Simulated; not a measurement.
# One crystal, many levels of theory: InSe (layers cut from the bulk crystal)

Aim: the gap of InSe (layers cut from the bulk crystal) at several levels of theory on one structure, with the time that each takes.

Method: density functionals, hybrids and G0W0, plane waves, PAW.

**1. The structure**

The cell holds 12 atoms: 6 Se and 6 In. Its edges and angles: a = 4.034 Å, b = 4.034 Å, c = 67.200 Å, α = 90.0°, β = 90.0°, γ = 120.0°. It derives from InSe. Regions: layer 1, 4 atoms (2 Se and 2 In); layer 2, 4 atoms (2 Se and 2 In); layer 3, 4 atoms (2 Se and 2 In). Vacuum lies along c.

The structure was relaxed with PBE-D3(BJ). At the settings of the band run the largest force is still 0.08 eV/Å. The runs that relaxed it are not among those shown. The default PAW set here is soft_2. Its files were made with PBE. The Coulomb interaction is cut off across the vacuum.

**2. PBE on the 6×6×1 mesh**

Levels along a band path and on the mesh show where this functional puts the band edges.

This step: DFT, PBE, plane waves, PAW.

File input.yaml:

```yaml
crystal:
  lattice:
    - [4.0343717176, 0.0, 0.0]
    - [-2.0171858588, 3.4938683957, 0.0]
    - [0.0, 0.0, 67.2]
  atoms:
    - { symbol: Se, position: [0.3333333333, 0.6666666667, 0.3362946616] }
    - { symbol: In, position: [0.6666666667, 0.3333333333, 0.3554941913] }
    - { symbol: In, position: [0.6666666667, 0.3333333333, 0.3970705408] }
    - { symbol: Se, position: [0.3333333333, 0.6666666667, 0.4162101768] }
    - { symbol: Se, position: [0.6666666667, 0.3333333333, 0.4601272497] }
    - { symbol: In, position: [0.0, 0.0, 0.4792241869] }
    - { symbol: In, position: [0.0, 0.0, 0.5207758131] }
    - { symbol: Se, position: [0.6666666667, 0.3333333333, 0.5398727503] }
    - { symbol: Se, position: [0.3333333333, 0.6666666667, 0.5837898232] }
    - { symbol: In, position: [0.6666666667, 0.3333333333, 0.6029294592] }
    - { symbol: In, position: [0.6666666667, 0.3333333333, 0.6445058087] }
    - { symbol: Se, position: [0.3333333333, 0.6666666667, 0.6637053384] }
  periodic: [true, true, false]
kpoints:
  mp_grid: { grid: [6, 6, 1] }
  band_path:
    path:
      - [0, 0, 0]
      - [0.5, 0, 0]
      - [0.3333333333333, 0.3333333333333, 0]
      - [0, 0, 0]
    npoints: 10
hamiltonian:
  xc: pbe
scf:
  occupations: { method: fermi_dirac, width: 0.02 }
  n_extra_bands: 8
output:
  eigenvalues: true
  forces: true
  stress: true
  write_density: true
  write_potential: true
  elf: true
  volumetric_format: npy
```

Started as:

```sh
$ dft run input.yaml --threads 3 --pin off --max-ram 92160MiB --backend cuda --events-out ev --progress --plain --runs-dir out --devices 1 --max-vram 13GiB
```

Numbers of over 12 decimals in the logs are rounded to 6 here.

The log of the run:

```text
scf.n_extra_bands = 8 over 87 filled bands (N_el = 174.0): the run solves 95 bands
GPUs: using 1 of 1 available (devices: 1).
Engine: dft, x86_64-unknown-linux-gnu
Pseudopotentials: kind: paw
Pseudopotential: Se, paw, valence charge 16, recommended cutoff 420 eV (normal), Se.paw
Pseudopotential: In, paw, valence charge 13, recommended cutoff 420 eV (normal), In.paw
Functional definition: PBE
  parameter kappa = 0.804
  parameter beta = 0.066725
  exchange = pbe_x(kappa = kappa, mu = beta*pi^2/3)
  correlation = pbe_c(beta = beta)
device memory: the entry about to start is reckoned to put 7.8 GiB on a device that reports 41.5 GiB free (of which the cap on the GPU budget leaves the run 13.0 GiB)
GPU FFT provider: cuFFT
GPU libraries: cuBLAS 13.8.2, cuFFT 12.4.0, cuSOLVER 12.3.4
Crystal: 12 atoms, lattice volume = 947.222 Å³
Basis set: ecut = 420 eV, 18573 PW (Γ), exchange–correlation on 54×54×900 points (8 copies of the dense FFT grid, shifted against one another)
Bands: 95, of which v1, the nominal top of the filled ones, is band 87 counted from 1 (86 counted from 0)
Symmetry: 12 space group operations
Space group: P-6m2 (ITA 187), of the structure as read, at distance tolerance 9.8e-5 Å
k-points: 7 of 36 (time reversal used)
Non-local potential: Se, projectors of the file, l = 0: 2, l = 1: 2, l = 2: 3, l = 3: 1
Non-local potential: In, projectors of the file, l = 0: 2, l = 1: 2, l = 2: 2, l = 3: 2
PAW form: soft (Blöchl's): semilocal exchange-correlation on the pseudo side does not see the compensation charge
PAW one-centre angular grid: Se, 590 points (default); XC on 64 Gauss nodes
PAW one-centre angular grid: In, 590 points (default); XC on 64 Gauss nodes
Initial density: superposition of atomic densities (neutral atoms: chi_scale 0, normalization atom), corrected by the library's trained network
Initial wavefunctions: pseudopotential atomic-orbital guess
GPU buffer pool allocated for 328050 grid points (all kernels)
GPU transforms: local potential and band sums: pruned to the plane-wave sphere, on 27×27×450
Functional: x = pbe(κ = 0.804, μ = 0.219515), c = pbe(β = 0.066725)
SCF iter   1: F=—  HF=-66407.690586 eV  |F-HF|=—  |Δ(HF+E_count)|=         —  Δρ=1.16e-3  dr2=8.37e-2  ethr=1.77e-3  ⟨swp⟩=9.7  Hψ=3296  notcnv=0  defer=1
preconditioner: auto → Resta (q_TF=auto, 2.057 Å⁻¹)  ε∞=2.1  [insulator: Δε(μ)=0.830 eV  Ē_g=12.562 eV  σ=0.020 eV  W_gap=1.00  n_scr=170 (ndim 8)  ℏωp=12.9 eV  f_vac=0.626  D(μ)=0.00/eV (n_scr^D=0)  ε∞_Penn≈2.1  vacuum switching on, ρ_ref=1.1e-2 e/Å³]
SCF iter   2: F=—  HF=-66407.696295 eV  |F-HF|=—  |Δ(HF+E_count)|=   5.71e-3  Δρ=1.07e-3  dr2=1.74e-1  ethr=4.81e-5  ⟨swp⟩=3.9  Hψ=1419  notcnv=0  defer=14
SCF iter   3: F=—  HF=-66407.680725 eV  |F-HF|=—  |Δ(HF+E_count)|=   1.56e-2  Δρ=3.46e-4  dr2=6.11e-3  ethr=4.81e-5  ⟨swp⟩=2.7  Hψ=801  notcnv=0  defer=14
SCF iter   4: F=—  HF=-66407.680190 eV  |F-HF|=—  |Δ(HF+E_count)|=   5.35e-4  Δρ=1.76e-4  dr2=3.58e-4  ethr=3.51e-6  ⟨swp⟩=2.6  Hψ=967  notcnv=0  defer=14
SCF iter   5: F=—  HF=-66407.680604 eV  |F-HF|=—  |Δ(HF+E_count)|=   4.13e-4  Δρ=6.81e-5  dr2=4.74e-5  ethr=2.06e-7  ⟨swp⟩=3.6  Hψ=1414  notcnv=0  defer=14
SCF iter   6: F=—  HF=-66407.681111 eV  |F-HF|=—  |Δ(HF+E_count)|=   5.08e-4  Δρ=3.22e-5  dr2=1.95e-5  ethr=2.72e-8  ⟨swp⟩=2.4  Hψ=1179  notcnv=0  defer=14
SCF iter   7: F=—  HF=-66407.681110 eV  |F-HF|=—  |Δ(HF+E_count)|=   9.97e-7  Δρ=1.43e-5  dr2=3.49e-6  ethr=1.12e-8  ⟨swp⟩=2.9  Hψ=1112  notcnv=0  defer=14
SCF iter   8: F=—  HF=-66407.681110 eV  |F-HF|=—  |Δ(HF+E_count)|=   6.04e-7  Δρ=5.06e-6  dr2=6.00e-7  ethr=2.00e-9  ⟨swp⟩=3.0  Hψ=1222  notcnv=0  defer=14
SCF iter   9: F=—  HF=-66407.681110 eV  |F-HF|=—  |Δ(HF+E_count)|=   2.62e-7  Δρ=2.68e-6  dr2=1.00e-7  ethr=3.45e-10  ⟨swp⟩=2.9  Hψ=1226  notcnv=0  defer=14
SCF iter  10: F=-66407.681110 eV  HF=-66407.681110 eV  |F-HF|=9.53e-9  |Δ(HF+E_count)|=   1.67e-8  Δρ=5.33e-7  dr2=3.93e-9  ethr=5.75e-11  ⟨swp⟩=22.7  Hψ=6763  notcnv=0
SCF 1 converged in 10 iterations: F = -66407.681110 eV  dr2 = 3.93e-9
[...]
device memory: the entry about to start is reckoned to put 5.9 GiB on a device that reports 40.2 GiB free (of which the cap on the GPU budget leaves the run 13.0 GiB)
NSCF: frozen V_eff on 31 k-points
SCF converged after 10 iterations
Free energy (F): -66407.681110 eV
Harris-Foulkes:  -66407.681110 eV  (|F-HF|=9.53e-9)
Internal energy: -66407.681110 eV  (E = F + TS)
E sigma→0 (E₀):  -66407.681110 eV
Fermi energy:    -5.109149 eV
--- Per-component energies (eV) ---
  E_band       = -4909.517557
  E_kinetic    = 2166.625509
  E_local      = -1684663.382927  (includes V_loc(G=0)·N_el)
  E_nonlocal   = -1371.173091
  E_hartree    = 840324.415603
  E_xc         = -1915.472187
  E_vxc        = -1182.526360  (∫ρ·V_xc dr)
  E_paw        = -36398.214381  (= ΣΔE_a)
  E_vpaw       = -507.863678  (= ΣTr[D̂ρ^β])
  E_aug_tail   = -0.003455  (compensation charges beyond the density's cutoff)
  E_ewald      = 815449.523819
  E_smearing   = -0.000000  (= −TS)
  E_closure    = 0.000000  (closes the sum)
  Σ components = -66407.681110   (vs F -66407.681110, Δ=0.00e0)
--- Forces (eV/Å), atoms counted from 1 ---
  atom   1  Se    -0.00000000    -0.00000000    -0.07625798
  atom   2  In     0.00000000     0.00000000    -0.07139274
  atom   3  In     0.00000000     0.00000000    -0.00019327
  atom   4  Se     0.00000000    -0.00000000    -0.02140322
  atom   5  Se    -0.00000000    -0.00000000     0.01244816
  atom   6  In     0.00000000     0.00000000    -0.00700265
  atom   7  In     0.00000000     0.00000000     0.00700265
  atom   8  Se    -0.00000000    -0.00000000    -0.01244816
  atom   9  Se     0.00000000    -0.00000000     0.02140322
  atom  10  In     0.00000000     0.00000000     0.00019327
  atom  11  In     0.00000000     0.00000000     0.07139274
  atom  12  Se    -0.00000000    -0.00000000     0.07625798
  max |Σ_I F_I| component: 6.48e-17 eV/Å
--- 2D stress c σ (N/m, compression-positive) ---
        4.020157       0.000000       0.000000
        0.000000       4.020157       0.000000
        0.000000       0.000000       0.000000
  P = ½ c Tr σ = 4.0202 N/m
--- Band table (eV; the first three rows and the last of 7) ---
  k-point 0: bands = [... 83 lower, -6.3550, -6.3550, -6.0890, -5.5384, -4.6965, -4.1492, -3.7290, -3.1745, ... 4 higher]
  k-point 1: bands = [... 83 lower, -6.5940, -6.2063, -5.8835, -5.5692, -3.6056, -3.4457, -3.2570, -2.5364, ... 4 higher]
  k-point 2: bands = [... 83 lower, -7.0306, -6.4531, -6.3525, -6.2370, -3.6815, -3.6727, -3.4245, -3.4053, ... 4 higher]
  k-point 6: bands = [... 83 lower, -7.2453, -7.0906, -6.9740, -6.8617, -3.5441, -3.4293, -3.4049, -2.9373, ... 4 higher]
```

The job ended after 12 s (1 × NVIDIA H100 80GB HBM3 (shared by 6 runs) with 3 threads of AMD EPYC 7R13 (Zen 3), shared host; peak memory 1.4 GiB; 21 s of CPU time).

Numbers from this step:

* filled bands: 87
* gap: 0.7836 eV
* valence top at: k = (0.100, 0.000, 0.000)
* conduction bottom at: Γ
* least direct gap: 0.8419 eV
* cell height: 67.2 Å
* thickness between outer atoms: 22.00 Å
* ionisation potential (top face): 5.480 eV
* electron affinity (top face): 4.696 eV

Over mesh and path the gap is 0.784 eV, from k = (0.100, 0.000, 0.000) to k = Γ. The least direct gap found is 0.842 eV, at k = Γ. On the 6×6×1 mesh alone the same run gives 0.842 eV, so that mesh misses an edge of PBE: 0.842 − 0.784 = +0.058 eV.

**3. PBE+SOC on the 6×6×1 mesh**

This run has two-component orbitals with spin-orbit coupling.

This step: DFT, PBE with spin-orbit coupling, plane waves, PAW.

input.yaml: that of step 2 with these lines changed.

```diff
@@ -23,7 +23,7 @@
     path:
-      - [0, 0, 0]
-      - [0.5, 0, 0]
-      - [0.3333333333333, 0.3333333333333, 0]
-      - [0, 0, 0]
-    npoints: 10
+      - [0.0, 0.0, 0.0]
+      - [0.5, 0.0, 0.0]
+      - [0.3333333333, 0.3333333333, 0.0]
+      - [0.1, 0.0, 0.0]
+    npoints: 1
 hamiltonian:
@@ -32,3 +32,6 @@
   occupations: { method: fermi_dirac, width: 0.02 }
-  n_extra_bands: 8
+  n_extra_bands: 16
+magnetization:
+  noncollinear: true
+  spin_orbit: true
 output:
@@ -37,5 +40 @@
   stress: true
-  write_density: true
-  write_potential: true
-  elf: true
-  volumetric_format: npy
```

The log of the run:

```text
[...]
GPUs: using 1 of 1 available (devices: 1).
[...]
non-collinear run that drives no moment, with spin-orbit: no starting moment large enough to seed its density (crystal.atoms[].spin), no starting occupations that ask for one, no magnetisation constraint and no magnetic field, so the semilocal B_xc is pinned to zero
[...]
GPU FFT provider: cuFFT
GPU libraries: cuBLAS 13.8.2, cuFFT 12.4.0, cuSOLVER 12.3.4
Crystal: 12 atoms, lattice volume = 947.222 Å³
Basis set: ecut = 420 eV, 18573 PW (Γ), exchange–correlation on 54×54×900 points (8 copies of the dense FFT grid, shifted against one another)
Bands: 190, of which v1, the nominal top of the filled ones, is band 174 counted from 1 (173 counted from 0)
Symmetry: 12 space group operations + 12 with time reversal
[...]
k-points: 7 of 36 (time reversal used)
[...]
atom   8  Se    -0.00000000    -0.00000000    -0.01610577
  atom   9  Se    -0.00000000    -0.00000000     0.02504397
  atom  10  In     0.00000000     0.00000000     0.00556222
  atom  11  In     0.00000000     0.00000000     0.06576013
  atom  12  Se    -0.00000000    -0.00000000     0.07278957
  max |Σ_I F_I| component: 5.67e-17 eV/Å
--- 2D stress c σ (N/m, compression-positive) ---
        3.951065       0.000000       0.000000
        0.000000       3.951065       0.000000
        0.000000       0.000000       0.000000
  P = ½ c Tr σ = 3.9511 N/m
--- Band table (eV; the first three rows and the last of 7) ---
  k-point 0: bands = [... 170 lower, -6.0277, -6.0277, -5.5010, -5.5010, -4.6866, -4.6866, -4.1397, -4.1397, ... 12 higher]
  k-point 1: bands = [... 170 lower, -5.8606, -5.8606, -5.5511, -5.5511, -3.5962, -3.5962, -3.4382, -3.4382, ... 12 higher]
  k-point 2: bands = [... 170 lower, -6.3344, -6.3344, -6.2201, -6.2201, -3.6894, -3.6894, -3.6584, -3.6584, ... 12 higher]
  k-point 6: bands = [... 170 lower, -7.0117, -6.9311, -6.8893, -6.8294, -3.5605, -3.5159, -3.4353, -3.4103, ... 12 higher]
[key lines of the parts left out:]
SCF converged after 11 iterations
Magnetization: |M| = 0.0000 μB,  M = (+0.0000, +0.0000, +0.0000) μB
Free energy (F): -66420.202633 eV
Fermi energy:    -5.089811 eV
```

It took 12 s on 1 × NVIDIA H100 80GB HBM3 (shared by 6 runs) with 3 threads; peak memory 1.7 GiB.

Numbers from this step:

- gap: 0.7706 eV
- valence top at: k = (0.100, 0.000, 0.000)
- conduction bottom at: Γ
- least direct gap: 0.8145 eV
- cell height: 67.2 Å
- thickness between outer atoms: 22.00 Å
- ionisation potential (top face): 5.457 eV
- electron affinity (top face): 4.687 eV

Over mesh and listed points the gap is 0.771 eV, from k = (0.100, 0.000, 0.000) to k = Γ. The least direct gap found is 0.814 eV, at k = Γ. On the 6×6×1 mesh alone the same run gives 0.814 eV, so that mesh misses an edge of PBE+SOC: 0.814 − 0.771 = +0.043 eV. PBE+SOC against PBE: 0.771 − 0.784 = −0.013 eV, with the same mesh, set of files (read in its fully relativistic form for the spin-orbit run) and cutoff, and both edges at the same k points. The spin-orbit run sees mesh and listed points alone, so its gap is an upper bound: the coupling can move an edge off these points, the more so as this crystal has no centre of inversion, and the change over the zone, its sign included where it is small, is not known.

**4. HSE06 on the 6×6×1 mesh**

HSE06 mixes in a quarter of exact exchange at short range.

This step: DFT, HSE06, plane waves, PAW.

input.yaml: that of step 3 with these lines changed.

```diff
@@ -29,12 +29,7 @@
 hamiltonian:
-  xc: pbe
+  xc: hse06
 scf:
-  occupations: { method: fermi_dirac, width: 0.02 }
-  n_extra_bands: 16
-magnetization:
-  noncollinear: true
-  spin_orbit: true
+  occupations: { method: fixed }
+  n_extra_bands: 8
 output:
   eigenvalues: true
-  forces: true
-  stress: true
```

The log of the run:

```text
[...]
GPUs: using 1 of 1 available (devices: 1).
[...]
davidson cushion auto → on  (no smearing: the cushion is to keep the highest requested band from converging to the state above it; pin scf.eigensolver.cushion to override)
[...]
GPU FFT provider: cuFFT
GPU libraries: cuBLAS 13.8.2, cuFFT 12.4.0, cuSOLVER 12.3.4
Crystal: 12 atoms, lattice volume = 947.222 Å³
Basis set: ecut = 420 eV, 18573 PW (Γ)
[...]
k-point 0: bands = [... 83 lower, -6.9696, -6.9696, -6.5704, -5.9922, -4.4806, -3.9718, -3.5147, -2.9112, ... 4 higher]
  k-point 1: bands = [... 83 lower, -7.2309, -6.7676, -6.4199, -6.0805, -3.3440, -3.1773, -2.9732, -2.2888, ... 4 higher]
  k-point 2: bands = [... 83 lower, -7.7101, -7.0254, -6.9203, -6.7956, -3.5614, -3.4759, -3.1927, -3.1559, ... 4 higher]
  k-point 6: bands = [... 83 lower, -7.9714, -7.6972, -7.5828, -7.4819, -3.4632, -3.3751, -3.3464, -2.6160, ... 4 higher]
  the weakly bound empty levels are not read free of the cell's end (exact_exchange)
[key lines of the parts left out:]
Free energy (F): -66440.765317 eV
Fermi energy:    -5.992234 eV
```

Elapsed: 2.7 min, on 1 × NVIDIA H100 80GB HBM3 (shared by 6 runs) with 3 threads; peak memory 3.4 GiB.

This step gave:

- gap: 1.492 eV
- valence top at: k = (0.100, 0.000, 0.000)
- conduction bottom at: Γ
- least direct gap: 1.512 eV
- ionisation potential (top face): 5.972 eV
- electron affinity (top face): 4.481 eV
- exact-exchange fraction: 0.25

Over mesh and listed points the gap is 1.492 eV, from k = (0.100, 0.000, 0.000) to k = Γ. The least direct gap found is 1.512 eV, at k = Γ. On the 6×6×1 mesh alone the same run gives 1.512 eV, so that mesh misses an edge of HSE06: 1.512 − 1.492 = +0.020 eV. HSE06 against PBE: 1.492 − 0.784 = +0.708 eV, with the same mesh, files and cutoff, and both edges at the same k points.

(Continued in part 2 of 2.)

[Paths, hosts, dates, memory and timing lines, banners, echoed tables and standing remarks are left out of the program output.]

[Logs are printed without paths, hosts, clocks, repeated set-up lines and the standing remarks that a program may print on its own settings, such as how far it seeks lower states.]

[Runs of the session that timed out or met a known fault of the program may be left out.]

[Cells called generated may have been cut or substituted from an entry of the Crystallography Open Database or the Materials Project.]

[Hosts, paths, dates, database ids (printed as entryN), source tags and the programs' standing remarks are cut or masked in the printed files.]
